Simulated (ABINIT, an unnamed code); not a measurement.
# BeS (F-43m): G0W0 with ABINIT, start to end, part 3 of 3

Aim: the G0W0 gap of BeS (F-43m) on PBE, step by step.

ABINIT 10.8.3.22 (patched build); PBE and many-body steps on it, plane waves. Known limits of the many-body steps: not at the basis limit; coarse k mesh.

So far. Step 4 (Empty states on the mesh, 4×4×4 mesh, 34 bands): On this mesh the gap is 3.114 eV. Step 5 (Screening, 4×4×4 mesh, 30 bands, screening to 119.7 eV): Local fields lower ε∞ by 14 %. On a Γ-centred mesh this coarse the value itself is usually too large, while a short band sum pulls it down.

The database entry behind the starting cell differs from later determinations by our own check (0.1 to 0.3 % short, probably kX units), so it need not match the best structure at ambient conditions.

**6. Self-energy, 4×4×4 mesh, 30 bands, screening to 119.7 eV**

The self-energy is evaluated for the states that the input lists, and the levels follow from it, in one-shot runs by the linearised quasiparticle equation.

This step: G0W0 on PBE, plane waves, norm-conserving pseudopotentials.

The input, run.abi:

```
acell 3*1.0 Angstrom
rprim 
  0.000000000000 2.425000000000 2.425000000000
  2.425000000000 -0.000000000000 2.425000000000
  2.425000000000 2.425000000000 -0.000000000000
ntypat 2
znucl 4 16
natom 2
typat 1 2
xred 
  0.000000000000 0.000000000000 0.000000000000
  0.250000000000 0.250000000000 0.250000000000
pp_dirpath "pseudos"
pseudos "Be.upf, S.upf"
ecut 38
ngkpt 4 4 4
nshiftk 1
shiftk 0 0 0
kptopt 1
chksymbreak 0
istwfk *1
occopt 1
irdwfk 1
optdriver 4
nband 30
gwcalctyp 0
ecutsigx 38
symsigma 1
nkptgw 2
kptgw 
  0.0000000000 0.0000000000 0.0000000000
  0.5000000000 0.5000000000 0.0000000000
bdgw 
  3 8
  4 7
ecuteps 4.4
irdscr 1
ppmodel 1
indata_prefix "in"
outdata_prefix "out"
tmpdata_prefix "tmp"
```

On the command line:

```
> abinit run.abi > log
```

Numbers of over 12 decimals in the logs are rounded to 6 here.

The log of the run:

```text
.Version 10.8.3.22 of ABINIT. v10.8.2 released Aug 2026.

 Symmetries : space group F-4 3 m (#216); Bravais cF (face-center cubic)
[... echo of the input left out ...]
== DATASET  1 ==================================================================
-   mpi_nproc: 1, omp_nthreads: -1 (-1 if OMP is not activated)

--- !DatasetInfo
iteration_state: {dtset: 1, }
dimensions: {natom: 2, nkpt: 8, mband: 30, nsppol: 1, nspinor: 1, nspden: 1, mpw: 2180, }
cutoff_energies: {ecut:  38.0, pawecutdg:  -1.0, }
electrons: {nelect:   1.00000000E+01, charge:   0.00000000E+00, occopt:   1.00000000E+00, tsmear:   1.00000000E-02, }

 SIGMA: Calculation of the GW corrections

 Based on a program developped by R.W. Godby, V. Olevano, G. Onida, and L. Reining.
 Incorporated in ABINIT by V. Olevano, G.-M. Rignanese, and M. Torrent.
.Using double precision arithmetic ; gwpc =  8

[... cell and pseudopotentials left out ...]
--------------------------------------------------------------------------------

 ==== K-mesh for the wavefunctions ====
 Number of points in the irreducible wedge :     8
[... list of points left out ...]
 Together with 24 symmetry operations and time-reversal symmetry
 yields    64 points in the full Brillouin Zone.

 ==== Q-mesh for screening function ====
 Number of points in the irreducible wedge :     8
[... list of points left out ...]
 Together with 24 symmetry operations and time-reversal symmetry
 yields    64 points in the full Brillouin Zone.

 vcoul_init : cutoff-mode = AUXILIARY_FUNCTION
 q-points for optical limit:   1
     1)      0.000010    0.000020    0.000030
 setmesh: FFT mesh size selected  =    36x   36x   36
          total number of points  =        46656

 Number of electrons calculated from density =   10.0000; Expected =   10.0000
 average of density, n =  0.051956
 r_s =    1.6625
 omega_plasma =   21.9874 [eV]

 === KS Band Gaps ===
  >>>> For spin  1
   Minimum direct gap =   5.6639 [eV], located at k-point      :   0.0000  0.0000  0.0000
   Fundamental gap    =   3.1135 [eV], Top of valence bands at :   0.0000  0.0000  0.0000
                                       Bottom of conduction at :   0.5000  0.5000  0.0000
 SIGMA fundamental parameters:
 PLASMON POLE MODEL  1
 number of plane-waves for SigmaX                 2109
 number of plane-waves for SigmaC and W             65
 number of plane-waves for wavefunctions          2109
 number of bands                                    30
 number of independent spin polarizations            1
 number of spinorial components                      1
 number of k-points in IBZ                           8
 number of q-points in IBZ                           8
 number of symmetry operations                      24
 number of k-points in BZ                           64
 number of q-points in BZ                           64
 number of frequencies for dSigma/dE                 9
 frequency step for dSigma/dE [eV]                0.25
 number of omega for Sigma on real axis              0
 max omega for Sigma on real axis  [eV]           0.00
 zcut for avoiding poles [eV]                     0.10

 EPSILON^-1 parameters (SCR file):
 dimension of the eps^-1 matrix on file             65
 dimension of the eps^-1 matrix used                65
 number of plane-waves for wavefunctions          2109
 number of bands                                    30
 number of q-points in IBZ                           8
 number of frequencies                               2
 number of real frequencies                          1
 number of imag frequencies                          1

 matrix elements of self-energy operator (all in [eV])

 Perturbative Calculation

--- !SelfEnergy_ee
iteration_state: {dtset: 1, }
kpoint     : [   0.000,    0.000,    0.000, ]
spin       : 1
KS_gap     :    5.664
QP_gap     :    7.448
Delta_QP_KS:    1.784
data: !SigmaeeData |
     Band     E0 <VxcDFT>   SigX SigC(E0)      Z dSigC/dE  Sig(E)    E-E0       E
        3   3.822 -13.734 -16.694   2.208   0.799  -0.252 -14.334  -0.601   3.221
        4   3.822 -13.734 -16.694   2.208   0.799  -0.252 -14.334  -0.601   3.221
        5   3.822 -13.734 -16.694   2.208   0.799  -0.252 -14.334  -0.601   3.221
        6   9.486 -11.063  -5.752  -3.860   0.815  -0.227  -9.880   1.183  10.669
        7   9.486 -11.063  -5.752  -3.860   0.815  -0.227  -9.880   1.183  10.669
        8   9.486 -11.063  -5.752  -3.860   0.815  -0.227  -9.880   1.183  10.669

--- !SelfEnergy_ee
iteration_state: {dtset: 1, }
kpoint     : [   0.500,    0.500,    0.000, ]
spin       : 1
KS_gap     :    5.752
QP_gap     :    7.229
Delta_QP_KS:    1.477
data: !SigmaeeData |
     Band     E0 <VxcDFT>   SigX SigC(E0)      Z dSigC/dE  Sig(E)    E-E0       E
        4   1.183 -12.598 -16.427   2.789   0.788  -0.268 -13.418  -0.820   0.364
        5   1.183 -12.598 -16.427   2.789   0.788  -0.268 -13.418  -0.820   0.364
        6   6.935  -9.342  -5.026  -3.521   0.827  -0.209  -8.684   0.658   7.593
        7   8.740 -10.497  -5.690  -3.654   0.821  -0.218  -9.550   0.947   9.687

== END DATASET(S) ==============================================================
================================================================================

 -outvars: echo values of variables after computation  --------
           etotal      0.0000000000E+00
            nband          30
             nkpt           8
          spgroup         216
 [... the other variables as echoed above ...]

 Calculation completed.
```

This step gave:

```
G0W0 gap on the points computed              : 4.372 eV
starting gap on the mesh                     : 3.114 eV
k of the valence top                         : 0, 0, 0
k of the conduction bottom                   : 0.5, 0.5, 0
Z at the valence top                         : 0.799
Z at the conduction bottom                   : 0.827
least direct G0W0 gap on the computed points : 7.229 eV
```

The gap on the mesh goes from 3.11 eV to 4.37 eV, a correction of +1.26 eV.

Limits: finite bands, cutoff and mesh; coarse k mesh. v1 is the top filled band, c1 the lowest empty one. The levels before and after the correction (eV, zero at the valence-band top of each column):

```tsv
	conduction bottom	valence top
Kohn-Sham	3.11	0.00
G0W0	4.37	0.00
```

```tsv
	level	energy (eV)
Kohn-Sham	Γ v3-v1	0.000
Kohn-Sham	Γ c1-c3	5.664
Kohn-Sham	(0.5 0.5 0) v2-v1	-2.638
Kohn-Sham	(0.5 0.5 0) c1	3.114
Kohn-Sham	(0.5 0.5 0) c2	4.918
G0W0	Γ v3-v1	0.000
G0W0	Γ c1-c3	7.448
G0W0	(0.5 0.5 0) v2-v1	-2.857
G0W0	(0.5 0.5 0) c1	4.372
G0W0	(0.5 0.5 0) c2	6.466
```

**8. Outcome**

| Item | Value |
| --- | --- |
| PBE gap | 3.11 eV, indirect |
| G0W0 gap on the mesh | 4.37 eV |
| GW settings | 4×4×4 mesh, 30 bands, screening to 119.7 eV, Godby-Needs plasmon pole |
| known limits | not at the basis limit; coarse k mesh |

G0W0 moves the gap on the mesh from 3.11 eV to 4.37 eV (+1.26 eV), with Z of 0.80 and 0.83 at the edges. Local fields lower the RPA ε∞ on this mesh from 6.63 to 5.73; a Γ-centred mesh this coarse tends to raise both, most where the direct gap is narrow, while a short band sum lowers them. Only 2 of the mesh's irreducible points were corrected, so a valley elsewhere could overtake. Bands and cutoff are finite, so the gap is not at the basis limit. The miss can reach some tenths of an eV and take either sign; the mesh is an error of its own. In the G0W0 run levels were corrected at 2 k points alone, so a gap called «on the mesh» is the least over those, and an edge elsewhere would be missed. The 4×4×4 mesh is coarse for this cell, which bears on the long-range parts of exchange and screening.

[Paths, hosts, dates, memory and timing lines, banners, echoed tables and standing remarks are left out of the program output.]

[Logs are printed without paths, hosts, clocks, repeated set-up lines and the standing remarks that a program may print on its own settings, such as how far it seeks lower states.]

[Runs of the session that timed out or met a known fault of the program may be left out.]

[Hosts, paths, dates, database ids (printed as entryN), source tags and the programs' standing remarks are cut or masked in the printed files.]

[G0W0 gaps are taken among the corrected bands and points alone; a level outside them can change the order at an edge.]

[Where the unnamed code stands beside ABINIT at settings called matched, ABINIT's density can come from a denser mesh and the files from another edition; pairs whose starting gaps differed by over 0.03 eV were left out, so agreement reads better than it is.]
